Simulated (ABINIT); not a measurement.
A series of runs on Mg2Si (Fm-3m).

```xyz
3
Lattice="0.0000 3.1750 3.1750 3.1750 0.0000 3.1750 3.1750 3.1750 0.0000" Properties=species:S:1:pos:R:3 pbc="T T T"
Mg    1.5875    1.5875    1.5875
Mg    4.7625    4.7625    4.7625
Si    0.0000    0.0000    0.0000
```

The cell and positions come from the Crystallography Open Database and are kept as given unless a step says otherwise.

One G0W0 run on PBE (4×4×4 mesh, 232 bands, screening to 179.6 eV, Godby-Needs plasmon pole) corrected all points of the mesh. The rows give the lowest empty level at some of them and its correction, each set counted from its own valence top. Program: ABINIT 10.8.3.

```tsv
k point	PBE level (eV)	correction (eV)
(0.500, 0.500, 0.000)	0.2028	0.444
(0.500, 0.250, 0.000)	0.9962	0.539
(0.250, 0.250, 0.000)	1.216	0.639
(0.500, 0.000, 0.000)	1.253	0.588
(-0.250, 0.250, 0.000)	1.803	0.581
Γ	1.861	0.483
(-0.250, 0.500, 0.250)	2.674	0.390
```

Fit the values against the PBE level by a straight line and predict the withheld point, (0.250, 0.000, 0.000) (PBE level = 1.653). How good is the prediction?

Least squares: the means are x = 1.429 and y = 0.523 eV; Σ(x − x̄)(y − ȳ) = -0.1072 and Σ(x − x̄)² = 3.643, so the slope is -0.02942.

correction: 0.565 −0.0294 x eV, with an r.m.s. residual of 0.079 eV. It predicts 0.517 eV; the run gave 0.597 eV, a miss of +0.080 eV, 32 % of the range of the series. The form is too simple for this series.

A rigid shift has slope zero. Here the lowest empty band is squeezed by 2.9 %, and over these points the correction spans 0.25 eV. The scatter about the line shows that the correction follows the character of each state, not its energy alone.

Limits: not at the basis limit; mesh may overstate the screening; coarse k mesh.

Measured cost of this study's runs, whether or not they are used above (ABINIT, PBE, Mg2Si, 3 atoms, cutoff 38 Ha), all on 8 MPI ranks of Arm Neoverse V1, shared host:

| run | k-mesh | bands | screening cutoff | frequencies | wall time |
| --- | --- | --- | --- | --- | --- |
| SCF | 6×6×6 | – | – | – | 7.5 s |
| states at fixed density | 4×4×4 | 240 | – | – | 89 s |
| screening | 4×4×4 | 232 | 6.6 Ha | plasmon pole | 75 s |
| G0W0 self-energy | 4×4×4 | 232 | 6.6 Ha | plasmon pole | 3.6 min |

Each time is that of one step. Some steps read the files of earlier runs, which need not all be listed here.

[Paths, hosts, dates, memory and timing lines, banners, echoed tables and standing remarks are left out of the program output.]

[Logs are printed without paths, hosts, clocks, repeated set-up lines and the standing remarks that a program may print on its own settings, such as how far it seeks lower states.]

[Runs of the session that timed out or met a known fault of the program may be left out.]

[Hosts, paths, dates, database ids (printed as entryN), source tags and the programs' standing remarks are cut or masked in the printed files.]

[G0W0 gaps are taken among the corrected bands and points alone; a level outside them can change the order at an edge.]

[Where the unnamed code stands beside ABINIT at settings called matched, ABINIT's density can come from a denser mesh and the files from another edition; pairs whose starting gaps differed by over 0.03 eV were left out, so agreement reads better than it is.]
